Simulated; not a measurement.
## Magnetic state of TiBr2 from several starts

A self-consistent run ends on one state, which hangs on the start. Several orders of TiBr2 are therefore started and their energies compared.

Program: an electronic-structure code. Level of theory: r²SCAN; plane-wave spin-polarised DFT, collinear, default PAW files, self-consistent single point. Results are calculated unless marked as measured.

The database entry behind the starting cell has ideal inner coordinates that were not refined, so it need not match the best structure at ambient conditions.

## Step 1: Starting point

Symmetry: P-3m1, No. 164, trigonal system. The conventional cell has a = 3.629 Å, b = 3.629 Å, c = 6.492 Å, α = 90.00°, β = 90.00°, γ = 120.00°. Ti has 6 Br at 2.65 Å nearest. Nearest to Br lie 3 Ti at 2.65 Å. Farther neighbours and most contacts between anions are not listed.

Structure file:

```cif
data_structure
_symmetry_space_group_name_H-M 'P-3m1'
_symmetry_Int_Tables_number 164
_cell_length_a 3.6290
_cell_length_b 3.6290
_cell_length_c 6.4920
_cell_angle_alpha 90.000
_cell_angle_beta 90.000
_cell_angle_gamma 120.000
_cell_volume 74.04
loop_
_atom_site_label
_atom_site_type_symbol
_atom_site_symmetry_multiplicity
_atom_site_Wyckoff_symbol
_atom_site_fract_x
_atom_site_fract_y
_atom_site_fract_z
_atom_site_occupancy
Ti1 Ti 1 a 0.00000 0.00000 0.00000 1
Br1 Br 2 d 0.33333 0.66667 0.25000 1
```

## Step 2: Start 1: ferro +

The first start has every moment pointing the same way.

The input, input.yaml:

```yaml
crystal:
  lattice:
    - [3.629, 0.0, 0.0]
    - [-1.8145, 3.1428061903, 0.0]
    - [0.0, 0.0, 6.492]
  atoms:
    - { symbol: Ti, position: [0.0, 0.0, 0.0], spin: 1.0 }
    - { symbol: Br, position: [0.3333333333, 0.6666666667, 0.25] }
    - { symbol: Br, position: [0.6666666667, 0.3333333333, 0.75] }
magnetization:
  spin_polarized: true
kpoints:
  mp_grid: { grid: [8, 8, 4] }
hamiltonian:
  xc: r2scan
scf:
  occupations: { method: fermi_dirac, width: 0.1 }
  lower_state_search: "off"
checkpoint:
  write: ground.run
  compress: false
  write_wavefunctions: false
  write_every: 100000
output:
  write_density: true
  write_potential: true
  elf: true
  volumetric_format: npy
```

Run with:

```console
$ dft run input.yaml --threads 2 --pin off --max-ram 5120MiB --backend cpu --events-out ev --progress --plain --runs-dir out
```

Numbers of over 12 decimals in the logs are rounded to 6 here.

The program printed:

```text
Engine: dft, aarch64-unknown-linux-gnu
Pseudopotentials: kind: paw
Pseudopotential: Ti, paw, valence charge 12, recommended cutoff 500 eV (meta_gga), Ti.paw
Pseudopotential: Br, paw, valence charge 7, recommended cutoff 500 eV (meta_gga), Br.paw
Functional definition: r2SCAN
  parameter k0 = 0.174
  parameter k1 = 0.065
  parameter a1 = 4.9479
  exchange = r2scan_x(k0 = k0, k1 = k1, a1 = a1)
  correlation = r2scan_c
Crystal: 3 atoms, lattice volume = 74.043 Å³
Basis set: ecut = 500 eV, 1907 PW (Γ), exchange–correlation on 108×108×192 points (64 copies of the dense FFT grid, shifted against one another)
Bands: 18, of which v1, the nominal top of the filled ones, is band 13 counted from 1 (12 counted from 0)
Symmetry: 12 space group operations
Space group: P-3m1 (ITA 164), of the structure as read, at distance tolerance 4.2e-5 Å
Magnetic group: BNS 164.85 (UNI 1315), of the structure as read, at distance tolerance 4.2e-5 Å
k-points: 35 of 256
Non-local potential: Ti, projectors of the file, l = 0: 3, l = 1: 2, l = 2: 3, l = 3: 1
Non-local potential: Br, projectors of the file, l = 0: 2, l = 1: 2, l = 2: 2
PAW form: soft (Blöchl's): semilocal exchange-correlation on the pseudo side does not see the compensation charge
PAW frozen core: Ti, regenerated for the run's functional (the file was generated under x = pbe(κ = 0.804, μ = 0.219515), c = pbe(β = 0.066725))
PAW frozen core: Br, regenerated for the run's functional (the file was generated under x = pbe(κ = 0.804, μ = 0.219515), c = pbe(β = 0.066725))
PAW one-centre angular grid: Ti, 590 points (default); XC on 160 Gauss nodes
PAW one-centre angular grid: Br, 302 points (default); XC on 160 Gauss nodes
Initial density: superposition of atomic densities (chi_scale 0.1, normalization cell, long waves kept (reshape's long-wave potential 0.16 eV rms))
Starting moments: Σ|m| = 1 μB on 1 of 3 sites
Initial wavefunctions: pseudopotential atomic-orbital guess
Functional: x = r2scan, c = r2scan; τ floored in thin density (d = 2e-4 eV/Å³)
SCF iter   1: F=-8054.446153 eV  HF=-8098.769766 eV  |F-HF|=4.43e1  |Δ(HF+E_count)|=         —  Δρ=1.03e-1 (↑1.03e-1 ↓5.80e-2)  dr2=4.77e1  dr2_τ=2.41e-1  dr2_m=4.62e-1  M=1.688 μB ∫|m|=1.930 μB  β_m=1.00  ethr=3.10e-3  ⟨swp⟩=6.0  Hψ=6886  notcnv=0
preconditioner: auto → Kerker (q_TF=auto, 2.292 Å⁻¹)  [metal: Δε(μ)=0.019 eV  Ē_g=7.435 eV  σ=0.100 eV  W_gap=0.05  n_scr=22 (ndim 8)  ℏωp=18.3 eV  f_vac=0.012  D(μ)=4.31/eV (n_scr^D=36)]
spin=Collinear: Kerker preconditioning applied to the charge; magnetization (m = ρ↑ − ρ↓) channel mixes plain (no charge-response kernel on spin).
SCF iter   2: F=-8091.348169 eV  HF=-8094.389785 eV  |F-HF|=3.04e0  |Δ(HF+E_count)|=    4.38e0  Δρ=2.31e-2 (↑2.31e-2 ↓1.46e-2)  dr2=4.16e0  dr2_τ=9.77e-2  dr2_m=4.37e-2  M=1.949 μB ∫|m|=1.989 μB  β_m=1.00  ethr=3.10e-3  ⟨swp⟩=3.0  Hψ=3589  notcnv=0  κ⁻¹=1.0e0(r=1)
SCF iter   3: F=-8092.792045 eV  HF=-8094.368298 eV  |F-HF|=1.58e0  |Δ(HF+E_count)|=   2.15e-2  Δρ=1.49e-2 (↑1.49e-2 ↓1.06e-2)  dr2=2.14e0  dr2_τ=3.04e-3  dr2_m=7.42e-3  M=1.997 μB ∫|m|=2.041 μB  β_m=1.00  ethr=3.10e-3  ⟨swp⟩=2.3  Hψ=2326  notcnv=0  κ⁻¹=3.2e-3(r=2)
SCF iter   4: F=-8094.007549 eV  HF=-8094.022610 eV  |F-HF|=1.51e-2  |Δ(HF+E_count)|=   3.46e-1  Δρ=9.93e-3 (↑9.93e-3 ↓6.83e-3)  dr2=2.54e-1  dr2_τ=6.74e-3  dr2_m=4.76e-3  M=1.991 μB ∫|m|=2.029 μB  β_m=1.20  ethr=3.10e-3  ⟨swp⟩=3.2  Hψ=2775  notcnv=0
Mixer restart at iter 4: flushing history
spin-set hold released at iteration 4 (site moments contracting): the magnetisation degrees of freedom join the quasi-Newton model from the next iteration; the mixer history was flushed
SCF iter   5: F=-8094.047860 eV  HF=-8094.078231 eV  |F-HF|=3.04e-2  |Δ(HF+E_count)|=   5.56e-2  Δρ=6.44e-3 (↑5.62e-3 ↓6.44e-3)  dr2=1.45e-1  dr2_τ=7.86e-4  dr2_m=2.80e-4  M=1.997 μB ∫|m|=2.049 μB  β_m=1.20  ethr=9.76e-4  ⟨swp⟩=2.1  Hψ=2333  notcnv=0  defer=1  κ⁻¹=1.0e0(r=1)
SCF iter   6: F=-8094.066267 eV  HF=-8094.077836 eV  |F-HF|=1.16e-2  |Δ(HF+E_count)|=   3.95e-4  Δρ=2.79e-3 (↑2.79e-3 ↓2.56e-3)  dr2=5.39e-2  dr2_τ=2.18e-4  dr2_m=2.87e-4  M=1.999 μB ∫|m|=2.062 μB  β_m=1.20  ethr=5.59e-4  ⟨swp⟩=2.0  Hψ=1963  notcnv=0  κ⁻¹=9.7e-2(r=2)
SCF iter   7: F=-8094.066871 eV  HF=-8094.081108 eV  |F-HF|=1.42e-2  |Δ(HF+E_count)|=   3.27e-3  Δρ=2.19e-3 (↑2.19e-3 ↓2.04e-3)  dr2=4.40e-2  dr2_τ=1.15e-4  dr2_m=9.45e-5  M=1.999 μB ∫|m|=2.058 μB  β_m=1.20  ethr=2.07e-4  ⟨swp⟩=2.0  Hψ=2070  notcnv=0  κ⁻¹=9.4e-3(r=3)
SCF iter   8: F=-8094.077557 eV  HF=-8094.082394 eV  |F-HF|=4.84e-3  |Δ(HF+E_count)|=   1.29e-3  Δρ=1.73e-3 (↑1.23e-3 ↓1.73e-3)  dr2=1.26e-2  dr2_τ=6.42e-5  dr2_m=1.57e-4  M=1.999 μB ∫|m|=2.053 μB  β_m=1.20  ethr=1.69e-4  ⟨swp⟩=2.5  Hψ=2761  notcnv=0  κ⁻¹=2.6e-3(r=4)
SCF iter   9: F=-8094.081935 eV  HF=-8094.082704 eV  |F-HF|=7.69e-4  |Δ(HF+E_count)|=   3.10e-4  Δρ=1.03e-3 (↑9.84e-4 ↓1.03e-3)  dr2=2.73e-3  dr2_τ=3.78e-5  dr2_m=6.84e-5  M=1.999 μB ∫|m|=2.055 μB  β_m=1.20  ethr=4.84e-5  ⟨swp⟩=2.7  Hψ=2137  notcnv=0  κ⁻¹=2.2e-3(r=5)
[...]
SCF iter  13: F=-8094.083344 eV  HF=-8094.083337 eV  |F-HF|=7.41e-6  |Δ(HF+E_count)|=   2.41e-5  Δρ=7.92e-5 (↑7.28e-5 ↓7.92e-5)  dr2=7.98e-6  dr2_τ=1.66e-7  dr2_m=4.33e-8  M=1.999 μB ∫|m|=2.055 μB  β_m=1.20  ethr=6.85e-8  ⟨swp⟩=2.6  Hψ=2189  notcnv=0  κ⁻¹=2.7e-5(r=8)
SCF iter  14: F=-8094.083345 eV  HF=-8094.083344 eV  |F-HF|=1.64e-6  |Δ(HF+E_count)|=   7.06e-6  Δρ=4.64e-5 (↑4.64e-5 ↓2.28e-5)  dr2=2.13e-6  dr2_τ=3.55e-8  dr2_m=2.35e-7  M=1.999 μB ∫|m|=2.055 μB  β_m=1.20  ethr=3.07e-8  ⟨swp⟩=2.9  Hψ=2173  notcnv=0  κ⁻¹=2.3e-5(r=8)
SCF iter  15: F=-8094.083347 eV  HF=-8094.083346 eV  |F-HF|=7.33e-7  |Δ(HF+E_count)|=   2.46e-6  Δρ=3.71e-5 (↑3.71e-5 ↓1.28e-5)  dr2=8.66e-7  dr2_τ=2.53e-8  dr2_m=2.00e-7  M=1.999 μB ∫|m|=2.055 μB  β_m=1.20  ethr=8.18e-9  ⟨swp⟩=2.1  Hψ=2029  notcnv=0  κ⁻¹=1.3e-5(r=8)
SCF iter  16: F=-8094.083348 eV  HF=-8094.083348 eV  |F-HF|=2.71e-7  |Δ(HF+E_count)|=   1.57e-6  Δρ=2.58e-5 (↑2.58e-5 ↓1.13e-5)  dr2=4.50e-7  dr2_τ=1.85e-8  dr2_m=6.30e-8  M=1.999 μB ∫|m|=2.055 μB  β_m=1.20  ethr=3.33e-9  ⟨swp⟩=2.0  Hψ=2117  notcnv=0  κ⁻¹=5.0e-6(r=8)
SCF iter  17: F=-8094.083349 eV  HF=-8094.083348 eV  |F-HF|=8.19e-8  |Δ(HF+E_count)|=   7.36e-7  Δρ=1.66e-5 (↑1.66e-5 ↓9.11e-6)  dr2=1.87e-7  dr2_τ=6.86e-9  dr2_m=2.37e-8  M=1.999 μB ∫|m|=2.055 μB  β_m=1.20  ethr=1.73e-9  ⟨swp⟩=2.0  Hψ=2097  notcnv=0  κ⁻¹=2.3e-5(r=8)
iter 18 did not close the SCF: its close was put off for a magnetic moment that had not settled (scf_convergence_deferred on its scf_iter line)
SCF iter  18: F=-8094.083349 eV  HF=-8094.083349 eV  |F-HF|=5.75e-8  |Δ(HF+E_count)|=   3.48e-7  Δρ=1.00e-5 (↑1.00e-5 ↓4.26e-6)  dr2=5.82e-8  dr2_τ=1.44e-9  dr2_m=1.01e-8  M=1.999 μB ∫|m|=2.055 μB  β_m=1.20  ethr=3.85e-10  ⟨swp⟩=4.2  Hψ=4834  notcnv=0  κ⁻¹=2.8e-5(r=8)
iter 19 did not close the SCF: its close was put off for a magnetic moment that had not settled (scf_convergence_deferred on its scf_iter line)
SCF iter  19: F=-8094.083349 eV  HF=-8094.083349 eV  |F-HF|=2.62e-8  |Δ(HF+E_count)|=   1.39e-7  Δρ=7.43e-6 (↑7.43e-6 ↓3.01e-6)  dr2=3.47e-8  dr2_τ=8.17e-10  dr2_m=5.09e-9  M=1.999 μB ∫|m|=2.055 μB  β_m=1.20  ethr=2.24e-10  ⟨swp⟩=1.0  Hψ=3681  notcnv=0  κ⁻¹=2.5e-5(r=8)
SCF iter  20: F=-8094.083349 eV  HF=-8094.083349 eV  |F-HF|=7.44e-10  |Δ(HF+E_count)|=   1.04e-7  Δρ=4.18e-6 (↑4.18e-6 ↓2.11e-6)  dr2=1.36e-8  dr2_τ=2.24e-10  dr2_m=1.56e-9  M=1.999 μB ∫|m|=2.055 μB  ethr=1.33e-10  ⟨swp⟩=1.0  Hψ=3727  notcnv=0
SCF 1 converged in 20 iterations: F = -8094.083349 eV  dr2 = 1.36e-8
  greatest PAW one-centre occupation: 1.003 electrons in one spin orbital (limit 2), on the Ti atom at site 0 (counted from 0), in its partial waves of l = 1
this state was not tested for a lower state beside it, because the mixer in use, unlike msr1, does not test its closes by its own steps (another_mixer; see scf.mixing.algorithm and scf.lower_state_search)
SCF converged after 20 iterations
Magnetization: 1.9993 μB (13.9996 up, 12.0004 down)
Absolute magnetization: 2.0538 μB (∫|ρ↑−ρ↓|, with the PAW one-centre terms)
Spin contamination: 0.0085 ħ² per cell (⟨S²⟩ above its minimum at these occupations)
Per-site moments (μB) at R_I (Å): [(1.532780, 1.093242), (0.012562, 1.093242), (0.012562, 1.093242)]
Free energy (F): -8094.083349 eV
Harris-Foulkes:  -8094.083349 eV  (|F-HF|=7.44e-10)
Internal energy: -8094.023538 eV  (E = F + TS)
E sigma→0 (E₀):  -8094.053443 eV
Entropy (-TS):   -0.059811 eV (-19.937 meV/atom)
Fermi energy:    7.909665 eV
--- Per-component energies (eV) ---
  E_band       = -256.749773
  E_kinetic    = 543.465239
  E_local      = -1887.240211  (includes V_loc(G=0)·N_el)
  E_nonlocal   = 153.093110
  E_hartree    = 740.764843
  E_xc         = -595.414554
  E_vxc        = -362.623156  (∫ρ·V_xc dr)
  E_paw        = -5600.050582  (= ΣΔE_a)
  E_vpaw       = -205.396613  (= ΣTr[D̂ρ^β])
  E_aug_tail   = 0.000098  (compensation charges beyond the density's cutoff)
  E_vtau       = 20.422514  (kinetic-family band-sum trace: ∫τ·v_τ [+ j·A + Jᵃ·Aᵃ] dr)
  E_ewald      = -1448.071637
  E_core_change = -0.569845  (= ΣΔE_core)
  E_smearing   = -0.059811  (= −TS)
  E_closure    = 0.000000  (closes the sum)
  Σ components = -8094.083349   (vs F -8094.083349, Δ=0.00e0)
--- Band table (eV; the first three rows and the last of 70) ---
  k-point 0 ↑: bands = [... 9 lower, 3.9448, 4.5059, 4.5059, 7.0891, 7.0891, 7.2833, 9.6324, 9.6324, ... 1 higher]
  k-point 1 ↑: bands = [... 9 lower, 3.3892, 4.4597, 4.4597, 7.0854, 7.0854, 7.4227, 9.6903, 9.6903, ... 1 higher]
  k-point 2 ↑: bands = [... 9 lower, 3.4187, 4.4115, 4.4115, 7.0818, 7.0818, 7.5088, 9.7490, 9.7490, ... 1 higher]
  k-point 34 ↓: bands = [... 9 lower, 2.4141, 2.9892, 3.0788, 9.4977, 10.3093, 10.3389, 10.6599, 11.1169, ... 1 higher]
```

Run time: 16 s. Hardware: 2 threads of Arm Neoverse V1, shared host; peak memory 0.52 GiB; 30 s of CPU time.

The column dr2 measures how far the density is from self-consistency, as an energy; F and HF (Harris–Foulkes) agree once it is small.

Site moment by atom:

```csv
atom,site moment (μB)
Ti1,1.53
Br2,0.01
Br3,0.01
```

The run ends ferromagnetic, with moments up to 1.53 μB.

Spin density in the ac plane at fractional y = 0.000, with atoms of Ti within 0.2 Å of it.

Ten even steps from '_' (0.0 e/Å³) to '@' (1.4 e/Å³), each cell a mean:
```
##**--..______________..==**
==--..________________..::--
::..______________________..
____________________________
____________________________
____________________________
____________________________
____________________________
____________________________
____________________________
____________________________
____________________________
____________________________
____________________________
____________________________
____________________________
____________________________
____________________________
____________________________
____________________________
....______________________..
--::..__________________..--
##++--..______________..--++
@@##==..______________::++%%
```
Columns run along a (3.6 Å), rows up along c (6.5 Å). Atoms in or near the plane, at fractional coordinates: Ti at (0.00, 0.00).

Valence density in the ac plane at fractional y = 0.000, with atoms of Ti within 0.2 Å of it. It is the smooth field of the valence electrons, not physical close to the nuclei.

Values in units of 1e0 e/Å³, 24 rows by 14 columns, each cell a mean:
```
 8.9  7.2  3.7  0.8  0.2  0.1  0.1  0.1  0.1  0.1  0.3  1.5  4.6  7.8
 5.2  3.9  1.8  0.5  0.2  0.2  0.2  0.2  0.2  0.2  0.2  0.7  2.3  4.3
 1.5  1.1  0.5  0.2  0.2  0.2  0.2  0.2  0.2  0.2  0.2  0.3  0.6  1.2
 0.3  0.2  0.2  0.2  0.2  0.3  0.3  0.3  0.3  0.3  0.2  0.2  0.2  0.2
 0.1  0.1  0.1  0.2  0.2  0.3  0.4  0.4  0.4  0.3  0.2  0.2  0.1  0.1
 0.1  0.1  0.1  0.2  0.2  0.4  0.5  0.5  0.4  0.3  0.2  0.1  0.1  0.1
 0.0  0.1  0.1  0.1  0.2  0.3  0.4  0.4  0.4  0.3  0.2  0.1  0.1  0.1
 0.0  0.0  0.1  0.1  0.2  0.2  0.3  0.3  0.3  0.2  0.1  0.1  0.1  0.0
 0.0  0.0  0.0  0.1  0.1  0.1  0.2  0.2  0.2  0.1  0.1  0.1  0.0  0.0
 0.0  0.0  0.0  0.0  0.1  0.1  0.1  0.1  0.1  0.1  0.1  0.0  0.0  0.0
 0.0  0.0  0.0  0.0  0.0  0.0  0.1  0.1  0.0  0.0  0.0  0.0  0.0  0.0
 0.0  0.0  0.0  0.0  0.0  0.0  0.0  0.0  0.0  0.0  0.0  0.0  0.0  0.0
 0.0  0.0  0.0  0.0  0.0  0.0  0.0  0.0  0.0  0.0  0.0  0.0  0.0  0.0
 0.0  0.0  0.0  0.0  0.0  0.1  0.1  0.1  0.1  0.1  0.0  0.0  0.0  0.0
 0.0  0.0  0.0  0.1  0.1  0.1  0.2  0.2  0.1  0.1  0.1  0.0  0.0  0.0
 0.0  0.0  0.0  0.1  0.1  0.2  0.3  0.3  0.2  0.2  0.1  0.1  0.0  0.0
 0.0  0.1  0.1  0.1  0.2  0.3  0.4  0.4  0.4  0.3  0.2  0.1  0.1  0.0
 0.1  0.1  0.1  0.2  0.2  0.4  0.5  0.5  0.4  0.3  0.2  0.1  0.1  0.1
 0.1  0.1  0.1  0.2  0.3  0.4  0.4  0.5  0.4  0.3  0.2  0.2  0.1  0.1
 0.2  0.2  0.2  0.2  0.2  0.3  0.4  0.4  0.3  0.3  0.2  0.2  0.2  0.2
 0.8  0.6  0.3  0.2  0.2  0.2  0.3  0.3  0.2  0.2  0.2  0.2  0.4  0.7
 4.0  2.9  1.3  0.4  0.2  0.2  0.2  0.2  0.2  0.2  0.2  0.6  1.7  3.3
 8.3  6.6  3.2  0.7  0.2  0.1  0.1  0.1  0.1  0.2  0.3  1.3  4.1  7.2
10.0  8.4  4.5  1.0  0.3  0.1  0.1  0.1  0.1  0.1  0.3  1.8  5.6  9.0
```
Columns run along a (3.6 Å), rows up along c (6.5 Å). Atoms in or near the plane, at fractional coordinates: Ti at (0.00, 0.00).

ELF in the ac plane at fractional y = 0.000, with atoms of Ti within 0.2 Å of it. It is the smooth field of the valence electrons, not physical close to the nuclei.

Ten even steps from '0' (0.00) to '9' (0.82), each cell a mean:
```
25741112111674
77621244321367
65212567642135
11125789874111
00147999986310
00258999997410
00157999997410
00147899986310
00025788874200
00012455542000
00000111110000
00000000000000
00000000000000
00012344431000
00024678764100
00136899986200
00157999987310
00258999997410
00147999987310
11125899875211
43113677752124
77521345421267
36741122211575
03751111112672
```
Columns run along a (3.6 Å), rows up along c (6.5 Å). Atoms in or near the plane, at fractional coordinates: Ti at (0.00, 0.00).

## Step 3: Order 2, typed as antiferro q=(0,1/2,1/2) +−

Wavevectors q are in fractions of the reciprocal vectors of the first cell as typed.

Now an order with opposed moments, at the same cutoff and smearing.

The cell is doubled to 6 atoms to hold this order.

input.yaml, the sections that differ from step 2:

```yaml
crystal:
  lattice:
    - [3.629, 0.0, 0.0]
    - [-3.629, 6.2856123806, 0.0]
    - [-1.8145, 3.1428061903, 6.492]
  atoms:
    - { symbol: Ti, position: [0.0, 0.0, 0.0], spin: 1.0 }
    - { symbol: Ti, position: [0.0, 0.5, 0.0], spin: -1.0 }
    - { symbol: Br, position: [0.3333333333, 0.2083333333, 0.25] }
    - { symbol: Br, position: [0.3333333333, 0.7083333333, 0.25] }
    - { symbol: Br, position: [0.6666666667, 0.7916666666, 0.75] }
    - { symbol: Br, position: [0.6666666667, 0.2916666666, 0.75] }
kpoints:
  mp_grid: { grid: [8, 8, 8] }
# magnetization, hamiltonian, scf, checkpoint: as in step 2
# output: removed
```

The program printed:

```text
[...]
Crystal: 6 atoms, lattice volume = 148.086 Å³
Basis set: ecut = 500 eV, 3787 PW (Γ), exchange–correlation on 108×216×240 points (64 copies of the dense FFT grid, shifted against one another)
Bands: 33, of which v1, the nominal top of the filled ones, is band 26 counted from 1 (25 counted from 0)
Symmetry: 4 space group operations
[...]
k-points: 150 of 512
[...]
Starting moments: Σ|m| = 2 μB on 2 of 6 sites
Starting magnetic order: antiferromagnet; a translation exchanges its spin sublattices: spin-degenerate at every k-point
[...]
SCF iter   1: F=-16109.536021 eV  HF=-16197.580084 eV  |F-HF|=8.80e1  |Δ(HF+E_count)|=         —  Δρ=8.30e-2 (↑8.30e-2 ↓8.30e-2)  dr2=9.47e1  dr2_τ=4.71e-1  dr2_m=7.90e-1  M=0.000 μB ∫|m|=3.640 μB  β_m=1.00  ethr=3.10e-3  ⟨swp⟩=7.3  Hψ=24057  notcnv=0
[...]
SCF iter  16: F=-16188.274013 eV  HF=-16188.272020 eV  |F-HF|=1.99e-3  |Δ(HF+E_count)|=   3.83e-3  Δρ=2.39e-3 (↑2.39e-3 ↓2.39e-3)  dr2=1.05e-2  dr2_τ=1.09e-4  dr2_m=4.84e-4  M=0.000 μB ∫|m|=3.715 μB  β_m=0.30  ethr=4.15e-6  ⟨swp⟩=2.0  Hψ=9393  notcnv=0
[...]
spin-set hold released at iteration 16 (site moments' squared step at or under half its running peak, from the soft ceiling on): the magnetisation degrees of freedom join the quasi-Newton model from the next iteration; the mixer history was flushed
SCF iter  17: F=-16188.276384 eV  HF=-16188.273796 eV  |F-HF|=2.59e-3  |Δ(HF+E_count)|=   1.78e-3  Δρ=1.86e-3 (↑1.86e-3 ↓1.86e-3)  dr2=5.91e-3  dr2_τ=6.13e-5  dr2_m=4.28e-4  M=0.000 μB ∫|m|=3.714 μB  β_m=0.30  ethr=4.15e-6  ⟨swp⟩=2.0  Hψ=5922  notcnv=0  κ⁻¹=1.0e0(r=1)
[...]
SCF iter  27: F=-16188.282907 eV  HF=-16188.282907 eV  |F-HF|=3.78e-8  |Δ(HF+E_count)|=   1.25e-7  Δρ=2.61e-6 (↑2.61e-6 ↓2.61e-6)  dr2=7.29e-9  dr2_τ=5.63e-10  dr2_m=3.59e-9  M=0.000 μB ∫|m|=3.715 μB  ethr=1.12e-10  ⟨swp⟩=1.0  Hψ=14617  notcnv=0
SCF 1 converged in 27 iterations: F = -16188.282907 eV  dr2 = 7.29e-9
[...]
SCF converged after 27 iterations
Magnetization: 0.0000 μB (26.0000 up, 26.0000 down)
Absolute magnetization: 3.7067 μB (∫|ρ↑−ρ↓|, with the PAW one-centre terms)
[...]
Per-site moments (μB) at R_I (Å): [(1.439684, 1.093242), (-1.439684, 1.093242), (0.00380534, 1.093242), (-0.00380534, 1.093242), (0.00380534, 1.093242), (-0.00380534, 1.093242)]
Free energy (F): -16188.282907 eV
[...]
Internal energy: -16188.239417 eV  (E = F + TS)
E sigma→0 (E₀):  -16188.261162 eV
Entropy (-TS):   -0.043491 eV (-7.248 meV/atom)
Fermi energy:    7.774259 eV
[...]
```

Wall time 2.1 min (2 threads); peak memory 1.5 GiB.

Site moment by atom:

```csv
atom,site moment (μB)
Ti1,1.44
Ti2,-1.44
Br3,0.00
Br4,0.00
Br5,0.00
Br6,0.00
```

The run ends antiferromagnetic, with moments up to 1.44 μB, 19.4 meV an atom below the first run in free energy.

[end of part 1 of 2]

[Logs and program files are shortened in this print: banners, set-up blocks, solver, clock and traceback lines can be left out without a mark of their own.]

[Logs are printed without paths, hosts, clocks, repeated set-up lines and the standing remarks that a program may print on its own settings, such as how far it seeks lower states.]

[Hosts, paths, dates, database ids (printed as entryN), source tags and the programs' standing remarks are cut or masked in the printed files.]

[Where a cell is said to come from a database of computed structures, the database is the Materials Project.]
